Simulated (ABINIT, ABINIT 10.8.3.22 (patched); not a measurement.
# LiBr (Fm-3m): RPA correlation energy against the basis

How does the RPA correlation energy of LiBr (Fm-3m) approach its basis limit?

Method: PBE and many-body steps on it, plane waves, in ABINIT 10.8.3.22 (patched build).

## Step 1: The structure

The structure is cubic, space group Fm-3m (No. 225). The conventional cell has a = 5.501 Å, b = 5.501 Å, c = 5.501 Å, α = 90.00°, β = 90.00°, γ = 90.00°. Nearest to Li lie 6 Br at 2.75 Å. Nearest to Br lie 6 Li at 2.75 Å. Farther neighbours and most contacts between anions are not listed.

The cell and positions come from the Crystallography Open Database and are kept as given unless a step says otherwise.

## Step 2: Empty states on the mesh, 4×4×4 mesh, 255 bands

This step: ABINIT 10.8.3.22 (patched build); DFT, PBE, plane waves, norm-conserving pseudopotentials.

The sums over transitions need many empty states on a uniform mesh; this step solves for them.

Input file run.abi:

```
acell 3*1.0 Angstrom
rprim 
  0.000000000000 2.750650000000 2.750650000000
  2.750650000000 0.000000000000 2.750650000000
  2.750650000000 2.750650000000 0.000000000000
ntypat 2
znucl 3 35
natom 2
typat 1 2
xred 
  0.000000000000 0.000000000000 0.000000000000
  0.500000000000 0.500000000000 0.500000000000
pp_dirpath "pseudos"
pseudos "Li.upf, Br.upf"
ecut 33
ngkpt 4 4 4
nshiftk 1
shiftk 0 0 0
kptopt 1
chksymbreak 0
iscf -2
irdden 1
istwfk *1
nband 255
nbdbuf 22
tolwfr 1e-09
nstep 60
prtvol 0
indata_prefix "in"
outdata_prefix "out"
tmpdata_prefix "tmp"
```

Run with:

```sh
$ abinit run.abi > log
```

Numbers of over 12 decimals in the logs are rounded to 6 here.

Output:

```text
.Version 10.8.3.22 of ABINIT. v10.8.2 released Aug 2026.

 Symmetries : space group Fm -3 m (#225); Bravais cF (face-center cubic)
[... echo of the input left out ...]
== DATASET  1 ==================================================================
-   mpi_nproc: 1, omp_nthreads: -1 (-1 if OMP is not activated)

--- !DatasetInfo
iteration_state: {dtset: 1, }
dimensions: {natom: 2, nkpt: 8, mband: 255, nsppol: 1, nspinor: 1, nspden: 1, mpw: 2637, }
cutoff_energies: {ecut:  33.0, pawecutdg:  -1.0, }
electrons: {nelect:   1.00000000E+01, charge:   0.00000000E+00, occopt:   1.00000000E+00, tsmear:   1.00000000E-02, }

 Real(R)+Recip(G) space primitive vectors, cartesian coordinates (Bohr,Bohr^-1):
 R(1)=  0.0000000  5.1979752  5.1979752  G(1)= -0.0961913  0.0961913  0.0961913
 R(2)=  5.1979752  0.0000000  5.1979752  G(2)=  0.0961913 -0.0961913  0.0961913
 R(3)=  5.1979752  5.1979752  0.0000000  G(3)=  0.0961913  0.0961913 -0.0961913
 Unit cell volume ucvol=  2.8088762E+02 bohr^3
 Angles (23,13,12)=  6.00000000E+01  6.00000000E+01  6.00000000E+01 degrees

 getcut: wavevector=  0.0000  0.0000  0.0000  ngfft=  40  40  40
         ecut(hartree)=     33.000   => boxcut(ratio)=   2.10421

--- Pseudopotential description ------------------------------------------------
- Li Generated using ONCVPSP code by D. R. Hamann
-  3.00000   3.00000  171031                  znucl, zion, pspdat
12 -101130 1 -1 1944                          pspcod,pspxc,lmax,lloc,mmax
     nproj     2     2     0
  pspatm : epsatm=    2.74360059
         --- l  ekb(1:nproj) -->
             0   -4.951544   -1.544797
             1   -2.250661   -0.474685
 pspatm: atomic psp has been read  and splines computed

- Br Generated using ONCVPSP code by D. R. Hamann
- 35.00000   7.00000  171031                  znucl, zion, pspdat
12 -101130 2 -1 1098                          pspcod,pspxc,lmax,lloc,mmax
     nproj     2     2     2
  pspatm : epsatm=   11.64859065
         --- l  ekb(1:nproj) -->
             0    8.455549    0.878460
[...]
pspatm: atomic psp has been read  and splines computed

--------------------------------------------------------------------------------

================================================================================
 prteigrs : about to open file out_EIG
 Non-SCF case, kpt    1 (  0.00000  0.00000  0.00000), residuals and eigenvalues=
  1.04E-10  1.13E-10  1.35E-10  2.67E-10  9.29E-10  2.35E-10  3.92E-11  5.77E-11
  4.40E-11  2.00E-10  1.35E-10  9.98E-10  1.49E-10  6.69E-10  1.25E-10  6.60E-10
  1.55E-10  1.04E-10  7.60E-10  4.91E-11  7.46E-11  1.89E-10  9.78E-11  5.66E-10
[...]
1.27E-05  1.83E-05  1.14E-06  6.22E-06  2.34E-05  1.28E-05  1.07E-04
 -1.6073E+00 -4.7083E-01  2.2829E-02  2.2829E-02  2.2829E-02  2.0430E-01
  4.0939E-01  4.0939E-01  4.0939E-01  4.7298E-01  4.7298E-01  4.7298E-01
  5.0909E-01  5.0909E-01  5.3549E-01  8.4102E-01  1.1043E+00  1.1043E+00
[...]
6.3913E+00  6.3914E+00  6.3958E+00  6.3958E+00  6.4082E+00  6.4082E+00
  6.4083E+00  6.4152E+00  6.4152E+00  6.4153E+00  6.4285E+00  6.4286E+00
[...]
prteigrs : prtvol=0 or 1, do not print more k-points.

--- !ResultsGS
iteration_state: {dtset: 1, }
comment   : Summary of ground state results
lattice_vectors:
- [  0.0000000,   5.1979752,   5.1979752, ]
- [  5.1979752,   0.0000000,   5.1979752, ]
- [  5.1979752,   5.1979752,   0.0000000, ]
lattice_lengths: [   7.35105,    7.35105,    7.35105, ]
lattice_angles: [ 60.000,  60.000,  60.000, ] # degrees, (23, 13, 12)
lattice_volume:   2.8088762E+02
convergence: {deltae:  0.000E+00, res2:  0.000E+00, residm:  9.983E-10, diffor:  0.000E+00, }
etotal    :  -2.30510544E+01
entropy   :   0.00000000E+00
fermie    :   2.28292420E-02
cartesian_stress_tensor: null
pressure_GPa: null
xred      :
- [  0.0000E+00,   0.0000E+00,   0.0000E+00, Li]
- [  5.0000E-01,   5.0000E-01,   5.0000E-01, Br]
cartesian_forces: null
force_length_stats: {min: null, max: null, mean: null, }

 Integrated electronic density in atomic spheres:
 ------------------------------------------------
 Atom  Sphere_radius  Integrated_density
[...]
================================================================================

 ----iterations are completed or convergence reached----

 Mean square residual over all n,k,spin=   36.440E-11; max=  99.827E-11
 reduced coordinates (array xred) for    2 atoms
       0.000000000000      0.000000000000      0.000000000000
       0.500000000000      0.500000000000      0.500000000000

 cartesian coordinates (angstrom) at end:
    1      0.000000     0.000000     0.000000
    2      2.750650     2.750650     2.750650
 length scales=  1.889726125908  1.889726125908  1.889726125908 bohr
              =  1.000000000000  1.000000000000  1.000000000000 angstroms
 prteigrs : about to open file out_EIG
 Eigenvalues (hartree) for nkpt=   8  k points:
 kpt#   1, nband=255, wtk=  0.01563, kpt=  0.0000  0.0000  0.0000 (reduced coord)
[...]
6.29370    6.29370    6.29572    6.31185    6.31185    6.31185    6.32427    6.39134
   6.39134    6.39136    6.39580    6.39581    6.40818    6.40822    6.40827    6.41518
   6.41521    6.41526    6.42850    6.42861    6.42867    6.42909    6.42949
 prteigrs : prtvol=0 or 1, do not print more k-points.

== END DATASET(S) ==============================================================
================================================================================

 -outvars: echo values of variables after computation  --------
            nband         255
             nkpt           8
          spgroup         225
 [... the other variables as echoed above ...]

 Calculation completed.
```

It took 2.8 min on 1 MPI rank of Arm Neoverse V2, shared host; peak memory 0.14 GiB.

This step gave:

| Quantity | Value |
| --- | --- |
| gap | 4.938 eV |
| k of the valence top | 0, 0, 0 |
| k of the conduction bottom | 0, 0, 0 |
| least direct gap | 4.938 eV |
| k points computed | 8 |
| lowest point of the top converged band, above the valence top | 170.6391 eV |

On this mesh the gap is 4.938 eV.

The density comes from a self-consistent run that is not shown.

## Step 3: RPA energy: 4×4×4 mesh, 42 bands, screening to 65.3 eV

The RPA dielectric matrix is built and inverted for each q.

This step: RPA screening on PBE, plane waves, norm-conserving pseudopotentials.

run.abi: that of step 2 with these lines changed.

```diff
@@ -20,10 +20,15 @@
 chksymbreak 0
-iscf -2
-irdden 1
 istwfk *1
-nband 255
-nbdbuf 22
-tolwfr 1e-09
-nstep 60
-prtvol 0
+occopt 1
+irdwfk 1
+optdriver 3
+nband 42
+ecuteps 2.4
+inclvkb 2
+awtr 1
+symchi 1
+gwcalctyp 1
+nfreqre 0
+nfreqim 8
+gwrpacorr 1
 indata_prefix "in"
```

Run with:

```sh
$ abinit run.abi > log
```

Output:

```text
.Version 10.8.3.22 of ABINIT. v10.8.2 released Aug 2026.

 Symmetries : space group Fm -3 m (#225); Bravais cF (face-center cubic)
[... echo of the input left out ...]
== DATASET  1 ==================================================================
-   mpi_nproc: 1, omp_nthreads: -1 (-1 if OMP is not activated)

--- !DatasetInfo
iteration_state: {dtset: 1, }
dimensions: {natom: 2, nkpt: 8, mband: 42, nsppol: 1, nspinor: 1, nspden: 1, mpw: 2637, }
cutoff_energies: {ecut:  33.0, pawecutdg:  -1.0, }
electrons: {nelect:   1.00000000E+01, charge:   0.00000000E+00, occopt:   1.00000000E+00, tsmear:   1.00000000E-02, }

 SCREENING: Calculation of the susceptibility and dielectric matrices

 Based on a program developped by R.W. Godby, V. Olevano, G. Onida, and L. Reining.
 Incorporated in ABINIT by V. Olevano, G.-M. Rignanese, and M. Torrent.
.Using double precision arithmetic ; gwpc =  8

[... cell and pseudopotentials left out ...]
--------------------------------------------------------------------------------

 ==== K-mesh for the wavefunctions ====
 Number of points in the irreducible wedge :     8
[... list of points left out ...]
 Together with 48 symmetry operations and time-reversal symmetry
 yields    64 points in the full Brillouin Zone.

 ==== Q-mesh for the screening function ====
 Number of points in the irreducible wedge :     8
[... list of points left out ...]
 Together with 48 symmetry operations and time-reversal symmetry
 yields    64 points in the full Brillouin Zone.

 setmesh: FFT mesh size selected  =    24x   24x   24
          total number of points  =        13824

 vcoul_init : cutoff-mode = AUXILIARY_FUNCTION
 q-points for optical limit:   1
     1)      0.000010    0.000020    0.000030

- screening: taking advantage of time-reversal symmetry
- Maximum band index for partially occupied states nbvw = 5
- Remaining bands to be divided among processors   nbcw = 37
- Number of bands treated by each node ~37

 Number of electrons calculated from density =   10.0000; Expected =   10.0000
 average of density, n =  0.035601
 r_s =    1.8857
 omega_plasma =   18.2008 [eV]

 calculating chi0 at frequencies [eV] :
  1    0.000000E+00    0.000000E+00
  2    0.000000E+00    1.343289E+03
  3    0.000000E+00    2.404413E+02
[...]
8    0.000000E+00    3.079585E+00
  9    0.000000E+00    5.512287E-01

--------------------------------------------------------------------------------
  q-point number  1        q = ( 0.000000, 0.000000, 0.000000) [r.l.u.]
--------------------------------------------------------------------------------
[... chi0 elements left out ...]
  [... further frequencies ...]

 For q-point:  0.000010 0.000020 0.000030
  dielectric constant =   3.3258
  dielectric constant without local fields =   3.9304

  Average fulfillment of the sum rule on Im[epsilon] for q-point    1 :     69.68  [%]
[... wings left out ...]
  q-point number  2        q = ( 0.250000, 0.000000, 0.000000) [r.l.u.]
--------------------------------------------------------------------------------
[... chi0 elements left out ...]
  [... further frequencies ...]

  Average fulfillment of the sum rule on Im[epsilon] for q-point    2 :     84.78  [%]

 [... 6 further q-points ...]
```

Elapsed: 7.7 s, on 1 MPI rank; peak memory 0.15 GiB.

This step gave:

```yaml
eps_infinity_with_local_fields_on_this_mesh_along_the_program_s_q_direction: 3.326
the_same_without_local_fields: 3.930
plasma_frequency: 18.20 eV
plane_waves_in_the_screening_matrix: 59
rpa_correlation_energy: -6.994 eV
```

Local fields lower ε∞ by 15 %. On a Γ-centred mesh this coarse the value itself is usually too large, while a short band sum pulls it down.

## Step 4: RPA energy: 4×4×4 mesh, 85 bands, screening to 108.8 eV

run.abi: that of step 3 with these lines changed.

```diff
@@ -24,4 +24,4 @@
 optdriver 3
-nband 42
-ecuteps 2.4
+nband 85
+ecuteps 4
 inclvkb 2
```

Run with:

```sh
$ abinit run.abi > log
```

Output:

```text
.Version 10.8.3.22 of ABINIT. v10.8.2 released Aug 2026.

 Symmetries : space group Fm -3 m (#225); Bravais cF (face-center cubic)
[... echo of the input left out ...]
== DATASET  1 ==================================================================
-   mpi_nproc: 1, omp_nthreads: -1 (-1 if OMP is not activated)

--- !DatasetInfo
iteration_state: {dtset: 1, }
dimensions: {natom: 2, nkpt: 8, mband: 85, nsppol: 1, nspinor: 1, nspden: 1, mpw: 2637, }
cutoff_energies: {ecut:  33.0, pawecutdg:  -1.0, }
electrons: {nelect:   1.00000000E+01, charge:   0.00000000E+00, occopt:   1.00000000E+00, tsmear:   1.00000000E-02, }

 SCREENING: Calculation of the susceptibility and dielectric matrices

 Based on a program developped by R.W. Godby, V. Olevano, G. Onida, and L. Reining.
 Incorporated in ABINIT by V. Olevano, G.-M. Rignanese, and M. Torrent.
.Using double precision arithmetic ; gwpc =  8

[... cell and pseudopotentials left out ...]
--------------------------------------------------------------------------------

 ==== K-mesh for the wavefunctions ====
 Number of points in the irreducible wedge :     8
[...]
- Number of bands treated by each node ~80

 Number of electrons calculated from density =   10.0000; Expected =   10.0000
 average of density, n =  0.035601
 r_s =    1.8857
 omega_plasma =   18.2008 [eV]

 calculating chi0 at frequencies [eV] :
  1    0.000000E+00    0.000000E+00
  2    0.000000E+00    1.343289E+03
  3    0.000000E+00    2.404413E+02
[...]
8    0.000000E+00    3.079585E+00
  9    0.000000E+00    5.512287E-01

--------------------------------------------------------------------------------
  q-point number  1        q = ( 0.000000, 0.000000, 0.000000) [r.l.u.]
--------------------------------------------------------------------------------
[... chi0 elements left out ...]
  [... further frequencies ...]

 For q-point:  0.000010 0.000020 0.000030
  dielectric constant =   3.3225
  dielectric constant without local fields =   3.9323

  Average fulfillment of the sum rule on Im[epsilon] for q-point    1 :     84.70  [%]
[... wings left out ...]
  q-point number  2        q = ( 0.250000, 0.000000, 0.000000) [r.l.u.]
--------------------------------------------------------------------------------
[... chi0 elements left out ...]
  [... further frequencies ...]

  Average fulfillment of the sum rule on Im[epsilon] for q-point    2 :     92.64  [%]

 [... 6 further q-points ...]
```

Wall time 24 s (1 MPI rank); peak memory 0.26 GiB.

This step gave:

```yaml
eps_infinity_with_local_fields_on_this_mesh_along_the_program_s_q_direction: 3.322
the_same_without_local_fields: 3.932
plasma_frequency: 18.20 eV
plane_waves_in_the_screening_matrix: 113
rpa_correlation_energy: -8.937 eV
```

## Step 5: RPA energy: 4×4×4 mesh, 153 bands, screening to 163.3 eV

run.abi: that of step 4 with these lines changed.

```diff
@@ -24,4 +24,4 @@
 optdriver 3
-nband 85
-ecuteps 4
+nband 153
+ecuteps 6
 inclvkb 2
```

Run with:

```sh
$ abinit run.abi > log
```

Output:

```text
.Version 10.8.3.22 of ABINIT. v10.8.2 released Aug 2026.

 Symmetries : space group Fm -3 m (#225); Bravais cF (face-center cubic)
[... echo of the input left out ...]
== DATASET  1 ==================================================================
-   mpi_nproc: 1, omp_nthreads: -1 (-1 if OMP is not activated)

--- !DatasetInfo
iteration_state: {dtset: 1, }
dimensions: {natom: 2, nkpt: 8, mband: 153, nsppol: 1, nspinor: 1, nspden: 1, mpw: 2637, }
cutoff_energies: {ecut:  33.0, pawecutdg:  -1.0, }
[...]
[... chi0 elements left out ...]
  [... further frequencies ...]

 For q-point:  0.000010 0.000020 0.000030
  dielectric constant =   3.3219
  dielectric constant without local fields =   3.9329

  Average fulfillment of the sum rule on Im[epsilon] for q-point    1 :     92.34  [%]
[... wings left out ...]
  q-point number  2        q = ( 0.250000, 0.000000, 0.000000) [r.l.u.]
--------------------------------------------------------------------------------
[... chi0 elements left out ...]
  [... further frequencies ...]

  Average fulfillment of the sum rule on Im[epsilon] for q-point    2 :     97.35  [%]

 [... 6 further q-points ...]
```

Elapsed: 71 s, on 1 MPI rank; peak memory 0.49 GiB.

This step gave:

| Quantity | Value |
| --- | --- |
| ε∞ with local fields, on this mesh, along the program's q direction | 3.322 |
| the same without local fields | 3.933 |
| plasma frequency | 18.20 eV |
| plane waves in the screening matrix | 181 |
| RPA correlation energy | -10.13 eV |

## Step 6: RPA energy: 4×4×4 mesh, 233 bands, screening to 215 eV

run.abi: that of step 5 with these lines changed.

```diff
@@ -24,4 +24,4 @@
 optdriver 3
-nband 153
-ecuteps 6
+nband 233
+ecuteps 7.9
 inclvkb 2
```

Run with:

```sh
$ abinit run.abi > log
```

Output:

```text
.Version 10.8.3.22 of ABINIT. v10.8.2 released Aug 2026.

 Symmetries : space group Fm -3 m (#225); Bravais cF (face-center cubic)
[... echo of the input left out ...]
== DATASET  1 ==================================================================
-   mpi_nproc: 1, omp_nthreads: -1 (-1 if OMP is not activated)

--- !DatasetInfo
iteration_state: {dtset: 1, }
dimensions: {natom: 2, nkpt: 8, mband: 233, nsppol: 1, nspinor: 1, nspden: 1, mpw: 2637, }
cutoff_energies: {ecut:  33.0, pawecutdg:  -1.0, }
[...]
[... chi0 elements left out ...]
  [... further frequencies ...]

 For q-point:  0.000010 0.000020 0.000030
  dielectric constant =   3.3216
  dielectric constant without local fields =   3.9331

  Average fulfillment of the sum rule on Im[epsilon] for q-point    1 :     96.24  [%]
[... wings left out ...]
  q-point number  2        q = ( 0.250000, 0.000000, 0.000000) [r.l.u.]
--------------------------------------------------------------------------------
[... chi0 elements left out ...]
  [... further frequencies ...]

  Average fulfillment of the sum rule on Im[epsilon] for q-point    2 :    100.13  [%]

 [... 6 further q-points ...]
```

Run time: 3.9 min. Hardware: 1 MPI rank; peak memory 0.93 GiB.

This step gave:

| Quantity | Value |
| --- | --- |
| ε∞ with local fields, on this mesh, along the program's q direction | 3.322 |
| the same without local fields | 3.933 |
| plasma frequency | 18.20 eV |
| plane waves in the screening matrix | 307 |
| RPA correlation energy | -10.94 eV |

## Step 7: RPA energy: 4×4×4 mesh, 85 bands, screening to 136.1 eV, 2 frequencies

run.abi: that of step 6 with these lines changed.

```diff
@@ -24,4 +24,4 @@
 optdriver 3
-nband 233
-ecuteps 7.9
+nband 85
+ecuteps 5
 inclvkb 2
@@ -31,3 +31,3 @@
 nfreqre 0
-nfreqim 8
+nfreqim 2
 gwrpacorr 1
```

Run with:

```sh
$ abinit run.abi > log
```

Output:

```text
.Version 10.8.3.22 of ABINIT. v10.8.2 released Aug 2026.

 Symmetries : space group Fm -3 m (#225); Bravais cF (face-center cubic)
[... echo of the input left out ...]
== DATASET  1 ==================================================================
-   mpi_nproc: 1, omp_nthreads: -1 (-1 if OMP is not activated)

--- !DatasetInfo
iteration_state: {dtset: 1, }
dimensions: {natom: 2, nkpt: 8, mband: 85, nsppol: 1, nspinor: 1, nspden: 1, mpw: 2637, }
cutoff_energies: {ecut:  33.0, pawecutdg:  -1.0, }
[...]
[... chi0 elements left out ...]
  [... further frequencies ...]

 For q-point:  0.000010 0.000020 0.000030
  dielectric constant =   3.3212
  dielectric constant without local fields =   3.9323

  Average fulfillment of the sum rule on Im[epsilon] for q-point    1 :     83.83  [%]
[... wings left out ...]
  q-point number  2        q = ( 0.250000, 0.000000, 0.000000) [r.l.u.]
--------------------------------------------------------------------------------
[... chi0 elements left out ...]
  [... further frequencies ...]

  Average fulfillment of the sum rule on Im[epsilon] for q-point    2 :     92.32  [%]

 [... 6 further q-points ...]
```

Run time: 22 s. Hardware: 1 MPI rank; peak memory 0.3 GiB.

This step gave:

```
ε∞ with local fields, on this mesh, along the program's q direction : 3.321
the same without local fields                                       : 3.932
plasma frequency                                                    : 18.20 eV
plane waves in the screening matrix                                 : 169
RPA correlation energy                                              : -9.572 eV
```

## Step 8: The rungs together

Times are wall times on 1 MPI rank of Arm Neoverse V2, shared host, good to a factor of about two.

```
bands  cutoff (eV)  plane waves  frequencies  E_c (eV/atom)     time
   42         65.3           59            8         -3.497    7.7 s
   85        108.8          113            8         -4.469     24 s
  153        163.3          181            8         -5.064     71 s
  233          215          307            8         -5.469  3.9 min
   85        136.1          169            2         -4.786     22 s
```

## Step 9: Results

| Property | Result |
| --- | --- |
| 4×4×4 mesh, 42 bands, screening to 65.3 eV | -3.497 eV/atom |
| 4×4×4 mesh, 85 bands, screening to 108.8 eV | -4.469 eV/atom |
| 4×4×4 mesh, 153 bands, screening to 163.3 eV | -5.064 eV/atom |
| 4×4×4 mesh, 233 bands, screening to 215 eV | -5.469 eV/atom |
| limit by the two highest rungs | -6.26 eV/atom |

What this shows: Rows off the diagonal of bands and cutoff are checks and stay out of the ladder. The energy is still falling: −0.405 eV/atom over the last rung. A line in cutoff^(−3/2) puts the limit near -6.26 eV/atom, 14 % beyond the top rung; the pair below gives -5.77, so the estimate is rough. The value holds the valence electrons of these pseudopotentials alone, on one mesh; differences between structures converge far faster than the total.

[Paths, hosts, dates, memory and timing lines, banners, echoed tables and standing remarks are left out of the program output.]

[Logs are printed without paths, hosts, clocks, repeated set-up lines and the standing remarks that a program may print on its own settings, such as how far it seeks lower states.]

[Runs of the session that timed out or met a known fault of the program may be left out.]

[Hosts, paths, dates, database ids (printed as entryN), source tags and the programs' standing remarks are cut or masked in the printed files.]

[G0W0 gaps are taken among the corrected bands and points alone; a level outside them can change the order at an edge.]

[Where the unnamed code stands beside ABINIT at settings called matched, ABINIT's density can come from a denser mesh and the files from another edition; pairs whose starting gaps differed by over 0.03 eV were left out, so agreement reads better than it is.]
